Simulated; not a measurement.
# C_Si (site 1) in SiC (P6_3mc), charge −2, part 2 of 2

Wanted: the geometry of C_Si (site 1) at charge −2 in SiC (P6_3mc), and the states that it brings. We take a cell of 108 host atoms with 1 Si taken out and 1 C put in.

Plane-wave PAW DFT, r2SCAN; relaxation and single points of a defect supercell at fixed charge in a uniform background.

So far. Step 2 (Relaxation, r2SCAN): Among the atoms that came to bonding distance: C59–C101 1.70 Å (from 1.89); C71–C101 1.69 Å (from 1.89); C104–C101 1.69 Å (from 1.89).

### 3. Single point on the relaxed structure

Level of this step: plane-wave PAW DFT, r2SCAN; single point of a charged defect supercell on the structure relaxed with r2SCAN; PAW set soft_1.

Defect states can disperse in a cell of this size, so the energy is taken again at a 2×2×2 shifted mesh, on the relaxed structure. This run also reports how far each state near the gap is spread.

The sampling is now a 2×2×2 shifted mesh.

Input file qm2.point/input.yaml:

```yaml
crystal:
  checkpoint: "../qm2.relax.run"
  host: checkpoint
total_charge: -2
basis:
  ecutwfc: 500
  xc_grid: 2
hamiltonian:
  xc: r2scan
  pseudopotentials: { kind: paw, paw: { folder: soft_1 } }
kpoints:
  mp_grid: { grid: [2, 2, 2], shift: [0.5, 0.5, 0.5] }
scf:
  occupations: { method: fermi_dirac, width: 0.01 }
  max_iter: 60
output:
  forces: true
  eigenvalues: true
  charged_corrections:
    epsilon: [7.09, 7.09, 7.35]
    static_epsilon: [10.43, 10.43, 10.95]
    defect_position: [0.666667, 0.666667, 0.499722]
  eigenstates: { localisation: true }
  populations: true
  band_densities: [{ bands: [v1, v1] }, { bands: [c1, c1] }]
  write_density: true
  write_potential: true
  volumetric_format: npy
  elf: true
checkpoint:
  read: "../qm2.relax.run"
  write: "../qm2.point.run"
  compress: false
  write_wavefunctions: false
  write_every: 100000
```

Run with:

```
> dft run input.yaml --threads 4 --pin off --max-ram 15073MiB --backend cpu --events-out ev --progress --plain --runs-dir out
```

Numbers of over 12 decimals in the logs are rounded to 6 here.

Log:

```text
[...]
crystal.checkpoint: the structure is that of <dir>, a `relax` run, at its step 8: its result, under r2scan at a charge of -2 e; 108 atoms read, 0 with a starting moment; crystal.structure_sha256 for this input is
[...]
Crystal: 108 atoms, lattice volume = 1116.095 Å³
Basis set: ecut = 500 eV, 28399 PW (Γ), exchange–correlation on 144×144×240 points (8 copies of the dense FFT grid, shifted against one another)
Bands: 325, of which v1, the nominal top of the filled ones, is band 217 counted from 1 (216 counted from 0)
Symmetry: 1 space group operations
[...]
k-points: 4 of 8 (time reversal used)
[...]
Stability of the state it starts from, as read at its close in the unpolarized treatment: not read negative (Ritz values of 1 − χ₀K, real part plus size of imaginary part, from 1.0 to 1.6, by its mixing steps under no symmetry)
[...]
SCF iter  10: F=-47716.351296 eV  HF=-47716.351296 eV  |F-HF|=4.80e-8  |Δ(HF+E_count)|=   6.80e-8  Δρ=1.16e-6  dr2=6.41e-8  dr2_τ=1.47e-9  ethr=2.30e-11  ⟨swp⟩=13.2  Hψ=8953  notcnv=0
SCF 1 converged in 10 iterations: F = -47716.351296 eV  dr2 = 6.41e-8
[...]
SCF converged after 10 iterations
Free energy (F): -47716.351296 eV
[...]
Internal energy: -47716.337511 eV  (E = F + TS)
E sigma→0 (E₀):  -47716.344403 eV
Entropy (-TS):   -0.013785 eV (-0.128 meV/atom)
Fermi energy:    12.080465 eV
[...]
--- Forces (eV/Å), atoms counted from 1 ---
  atom   1  Si     0.10772439    -0.06140587     0.07352915
  atom   2  Si    -0.12085510     0.07425342     0.06750843
  [... 26 atoms left out ...]
  atom  29  Si     0.02718710    -0.00865358     0.03402097
  [... 20 atoms left out ...]
  atom  50  Si    -0.12685649     0.04421137     0.09032443
  [... 8 atoms left out ...]
  atom  59  C     -0.11627329    -0.01267657    -0.02678011
  [... 11 atoms left out ...]
  atom  71  C     -0.01258146     0.05950294    -0.05804844
  [... 17 atoms left out ...]
  atom  89  Si    -0.03869432    -0.04799559     0.00845433
  [... 8 atoms left out ...]
  atom  98  Si    -0.12816576     0.10983280     0.06723613
  atom  99  Si     0.07862847     0.03872860     0.03376471
  [... 1 atom left out ...]
  atom 101  C      0.06581834    -0.11862117     0.08904489
  [... 2 atoms left out ...]
  atom 104  C      0.08937253    -0.10806959    -0.05544639
  [... 2 atoms left out ...]
  atom 107  C     -0.01170580     0.17807244    -0.03221237
  [... 1 atom left out ...]
  max |Σ_I F_I| component: 5.38e-2 eV/Å
[...]
F Makov-Payne    = n/a  (the rows are of the electrons' constant alone; dft place-levels tells what screens the charge)
[...]
--- Band table (eV) ---
[...]
[... further k-points left out ...]
--- Löwdin populations: 108 sites ---
  site symbol       q [e]
     0     Si      2.9520
     1     Si      2.9472
  [... 26 atoms left out ...]
    28     Si      2.9903
  [... 20 atoms left out ...]
    49     Si      2.9712
  [... 8 atoms left out ...]
    58      C      4.7140
  [... 11 atoms left out ...]
    70      C      4.7102
  [... 17 atoms left out ...]
    88     Si      2.9894
  [... 8 atoms left out ...]
    97     Si      2.9718
    98     Si      2.9934
  [... 1 atom left out ...]
   100      C      3.9052
  [... 2 atoms left out ...]
   103      C      4.7220
  [... 2 atoms left out ...]
   106      C      4.7087
  [... 1 atom left out ...]
  spilling = 0.010660 (of n_electrons = 434.000000)
--- Band densities, each state counted as filled ---
  window                                       electrons  max residual (eV)  cut levels
  bands: [v1, v1]                               2.000000             4.2e-9           0
  bands: [c1, c1]                               2.000000             2.7e-5           0
```

The job ended after 4 min (4 threads of Arm Neoverse V2, shared host; peak memory 8 GiB; 16 min of CPU time).

Reading the cycles: dr2 is the Hartree energy of the density residual (eV), the measure of convergence; HF is the Harris–Foulkes estimate of the energy, which meets the free energy F at convergence.

Under r2SCAN at a 2×2×2 shifted mesh the largest force component on this structure is 0.24 eV/Å, so it isn't at rest in these settings.

States next to the filling edge at the first k-point, on the run's own zero (eigenstates.tsv). The participation number counts the atoms that a state is spread over, of 108; bands count from 0.

| spin | band | energy (eV) | occupation | participation | largest share on | share |
| --- | --- | --- | --- | --- | --- | --- |
| both | 211 | 8.728 | 2.00 | 72.4 | C7 | 0.03 |
| both | 212 | 8.818 | 2.00 | 80.5 | C71 | 0.02 |
| both | 213 | 8.857 | 2.00 | 79.8 | C59 | 0.02 |
| both | 214 | 8.946 | 2.00 | 79.9 | C107 | 0.02 |
| both | 215 | 9.077 | 2.00 | 81.6 | C107 | 0.02 |
| both | 216 | 12.079 | 1.05 | 101.0 | Si51 | 0.02 |
| both | 217 | 12.179 | 0.00 | 99.5 | Si28 | 0.02 |
| both | 218 | 12.389 | 0.00 | 95.5 | Si40 | 0.02 |
| both | 219 | 12.452 | 0.00 | 92.8 | Si75 | 0.02 |
| both | 220 | 12.744 | 0.00 | 105.0 | Si64 | 0.01 |
| both | 221 | 13.068 | 0.00 | 74.0 | C101 | 0.05 |

Valence electrons by atom (Löwdin), nearest atoms first, with the excess over far atoms of the same element, which can also hold differences between inequivalent host sites (the log counts sites from 0):

| atom | distance from the centre (Å) | electrons | excess |
| --- | --- | --- | --- |
| C101 | 0.03 | 3.905 | -1.081 |
| C59 | 1.68 | 4.714 | -0.272 |
| C107 | 1.68 | 4.709 | -0.278 |
| C104 | 1.69 | 4.722 | -0.264 |
| C71 | 1.71 | 4.710 | -0.276 |
| Si50 | 3.01 | 2.971 | 0.006 |
| Si89 | 3.02 | 2.989 | 0.024 |
| Si99 | 3.03 | 2.993 | 0.029 |

ELF in the ac plane at fractional y = 0.667, through the centre, with atoms of Si and C within 0.45 Å of it. It is the smooth field of the valence electrons, not physical close to the nuclei.

Ten even steps from '_' (0.03) to '@' (0.89), each cell a mean:
```
++======----============----======++======----======
@@@@**::__..++%%@@@@%%==..__::**@@@@@@##--____--##@@
--**%%++::==####----####==::++%%**--++%%**----**##==
==##@@##--**%%%%++++%%%%++==##@@##==**@@%%==++%%%%**
==++==--::--==++========--::--============::--====++
____..==++==::________::==++--..______..--++++::____
__..==##@@%%++..____..++%%%%##==______--**%%%%**::__
__::**@@@@@@**::____--##@@@@%%++..__..==%%@@@@##==__
__..--==++++--..____..--++++==::______::==++++==::__
__..::--==--::....__..::==++==::______..--++==--....
::==**********++--::++####**++++======++++**####++--
--==##%%##%%%%++----++@@%%##**%%**::++%%##**%%@@**--
++====------==============::::++********--::--======
@@%%++::__..++%%@@@@%%==..__::++%%%%%%**::__..==##@@
--**##++::++####--==####==--##%%++..==%%##----####==
==##@@##--**%%%%++++%%%%++==##%%##++##%%##==++%%%%**
======--::--============--------::::::--------======
____..==++==::________::==++==..______..--++++::____
__..==##@@%%++..____..++%%@@##==______--##@@%%**::__
__::**@@@@@@**::____--##@@@@%%++..__..==%%@@@@##==..
__..::==++++--..____..--==++==::______::==++++--..__
__..::--==--::..____..--====--::..__..::--====--....
::==**********++::::++**********==::--**********++--
--==##%%##%%%%==----++%%####%%##------**%%####%%**--
```
Columns run along a (9.2 Å), rows up along c (15.1 Å). Atoms in or near the plane, at fractional coordinates: Si at (0.00, 0.50), Si at (0.00, 0.00), C at (0.00, 0.87), C at (0.00, 0.37), Si at (0.34, 0.50), Si at (0.33, 0.00), C at (0.33, 0.87), C at (0.33, 0.37), C at (0.67, 0.50), Si at (0.67, 0.00), C at (0.66, 0.87), C at (0.67, 0.39).

Valence density in the ac plane at fractional y = 0.667, through the centre, with atoms of Si and C within 0.45 Å of it. It is the smooth field of the valence electrons, not physical close to the nuclei.

Ten even steps from '_' (0.1 e/Å³) to '@' (1.6 e/Å³), each cell a mean:
```
........____............____..............____......
++==..______..--++++--..______::==**==::______..::++
@@%%==..__..--##@@@@**::..__..==%%@@@@++::....::++@@
%%##==::....--**%%%%**--....::==##%%##++::....::++%%
....................................................
______......____________......____________....______
____..::--::..________..----::..________::----..____
____..--==--..________::--==--..______..::====::..__
______......__________........__________........____
______......____________......__________......______
......::::::..........::::::::::::::::::::::::::....
__..::::::::::..____::::::::--==%%%%%%++--::::--::__
........____..............__..::**%%##--..__........
**--..______..--++++--..______::++##**::______..::++
@@%%--..__..--##@@@@**::....::++@@@@@@++::....::**@@
%%**==::....--**%%%%**--....::--++++++--::....--++%%
..............................____________..........
______......____________......____________....______
____..::----..________..----::..________::----::____
____..--==--..________::--==--..______..::====::..__
______......__________........__________........____
______......____________......____________....______
....::::::::::........::::::::..........::::::::....
__..::::::::::..____::::::::::::..__..::::::::::::..
```
Columns run along a (9.2 Å), rows up along c (15.1 Å). Atoms in or near the plane, at fractional coordinates: Si at (0.00, 0.50), Si at (0.00, 0.00), C at (0.00, 0.87), C at (0.00, 0.37), Si at (0.34, 0.50), Si at (0.33, 0.00), C at (0.33, 0.87), C at (0.33, 0.37), C at (0.67, 0.50), Si at (0.67, 0.00), C at (0.66, 0.87), C at (0.67, 0.39).

Electrostatic potential energy in the ac plane at fractional y = 0.667, through the centre, with atoms of Si and C within 0.45 Å of it. With pseudopotentials it is smooth inside the atoms' cores, unlike the true potential.

Ten even steps from '_' (-31 eV) to '@' (13 eV), each cell a mean:
```
--::**%%@@@@##--::::--##@@@@%%++::--::==%%@@@@%%==::
**##@@@@@@@@@@##****%%@@@@@@@@%%##****%%@@@@@@@@%%**
__::%%@@@@@@%%==____==%%@@@@@@##::__..**@@@@@@@@**..
..==%%%%####%%++::::**%%####%%%%==::--##%%####%%##::
@@@@@@%%##%%%%@@@@@@@@%%####%%@@@@@@@@@@%%####%%@@@@
@@@@@@@@@@@@@@@@@@@@@@@@@@@@@@@@@@@@@@@@@@@@@@@@@@@@
@@@@@@%%%%%%@@@@@@@@@@@@%%%%%%@@@@@@@@@@@@%%%%@@@@@@
@@@@%%##**##%%@@@@@@@@%%##**##%%@@@@@@@@##****%%@@@@
@@@@%%%%####%%@@@@@@@@%%######%%@@@@@@@@%%####%%@@@@
@@@@@@@@@@@@@@@@@@@@@@@@@@@@@@@@@@@@@@@@@@@@@@@@@@@@
++**%%@@@@@@%%##++++##%%@@%%%%@@%%##%%@@@@%%@@%%##++
==::++%%@@%%**::--==::**%%%%%%##..__..**%%%%%%##::--
::::**@@@@@@##--::::::##@@@@@@%%--..--##@@@@@@##--::
++##@@@@@@@@@@##****%%@@@@@@@@@@**==**%%@@@@@@@@%%**
__::%%@@@@@@%%--____++%%@@@@@@##______**@@@@@@%%++__
::==%%%%####%%++::::**%%######%%**==++%%%%####%%**::
@@@@@@%%##%%%%@@@@@@@@%%%%##%%@@@@@@@@@@%%####%%@@@@
@@@@@@@@@@@@@@@@@@@@@@@@@@@@@@@@@@@@@@@@@@@@@@@@@@@@
@@@@@@%%%%%%@@@@@@@@@@@@%%%%%%@@@@@@@@@@@@%%%%@@@@@@
@@@@%%##**##%%@@@@@@@@%%##**##%%@@@@@@@@##****%%@@@@
@@@@%%%%####%%@@@@@@@@%%####%%@@@@@@@@@@%%####%%@@@@
@@@@@@@@@@@@@@@@@@@@@@@@@@@@@@@@@@@@@@@@@@@@@@@@@@@@
++**%%@@@@@@%%##++++##%%@@@@@@%%**++++##@@@@@@@@##++
==::++%%@@%%**::====::**%%@@%%==::++::--%%@@@@##----
```
Columns run along a (9.2 Å; values clipped at the 3rd and 97th percentile), rows up along c (15.1 Å). Atoms in or near the plane, at fractional coordinates: Si at (0.00, 0.50), Si at (0.00, 0.00), C at (0.00, 0.87), C at (0.00, 0.37), Si at (0.34, 0.50), Si at (0.33, 0.00), C at (0.33, 0.87), C at (0.33, 0.37), C at (0.67, 0.50), Si at (0.67, 0.00), C at (0.66, 0.87), C at (0.67, 0.39).

From the caveats of place-levels on the r2SCAN run of this state at a 2×2×2 shifted mesh, each cut to its opening words:

- charge −2: it parts from the run at its places by a charge that spreads by about 7.3 Å along one vector (2.6 Å or more is wide), by its potential at epsilon [7.09, 7.09, [...]
- charge −2: a band-filling correction moves a carrier to the host's band edge, which changes its energy by -1.009 eV
- charge −2: its alignment with the host at atomic sites is doubtful: the mean over the far sites moves by -0.1965 eV from their farther parts to their nearer, more than [...]
- charge −2: the host's ions (past the first shell or, of a walk that freed a part, those that it held) aren't shown at rest: they stand up to 0.071 Å off their sites, 0.90 [...]
- charge −2: its sublattices stand up to 0.0374 Å off the host's, which by the two runs' forces adds about +0.07 eV to its energy against the host's, and moves the band [...]

### 4. Results

```
charge                                                                 : −2
total moment                                                           : none, the run has no spin polarisation
energy gained in the first finished relaxation of this state as set up : 4.48 eV, from the randomly displaced start
largest displacement from the ideal sites                              : 0.21 Å
neighbours of C101                                                     : C 1.68, C 1.69, C 1.69, C 1.70, Si 3.02, Si 3.03, Si 3.03, Si 3.03, Si 3.03, Si 3.04, Si 3.04, Si 3.04, Si 3.05, Si 3.05 Å
move of C101 off its site                                              : 0.02 Å
states at the filling edge                                             : filled in part
```

At charge −2 the cell relaxes by 4.48 eV from its start (a figure that depends in part on that start) in its first finished relaxation; after the last one (r2SCAN) atoms stand up to 0.21 Å from the ideal sites. place-levels (r2SCAN) holds charge −2 at 0 μB (lowest) and 2 μB (0.01 eV over the lowest), and puts (−1/−2) at 2.45 eV (with band filling) above the valence top, with a gap of 2.37 eV. The energy fell by 4.478 eV from the randomly displaced start; against the sites as typed, C104 ends farthest off, by 0.21 Å, once the mean shift is taken out. Against a neutral run at the same places, place-levels reads the difference in charge as wide (7.30 Å where it is widest against the cell, wide from 2.62 Å); the carrier so read can be that of either run. Under r2SCAN at a 2×2×2 shifted mesh, some levels at the filling edge are filled in part, under a smearing of 0.01 eV. Under r2SCAN at a 2×2×2 shifted mesh, the place-levels run that reads this state adds a band-filling term of -1.01 eV, which it does where it finds carriers beyond a band edge of the host. Limits: r2SCAN makes the gap too small and tends to spread out bound carriers; force components of up to 0.24 eV/Å remain in a run at the final settings.

[Logs are printed without paths, hosts, clocks, repeated set-up lines and the standing remarks that a program may print on its own settings, such as how far it seeks lower states.]

[Hosts, paths, dates, database ids (printed as entryN), source tags and the programs' standing remarks are cut or masked in the printed files.]

[A defect's name tells the site on which it was built; relaxed atoms can leave that site.]

[For some hosts the program warned that the k-mesh of the response run may be too coarse for force constants and the static dielectric constant; such warnings are not shown here.]
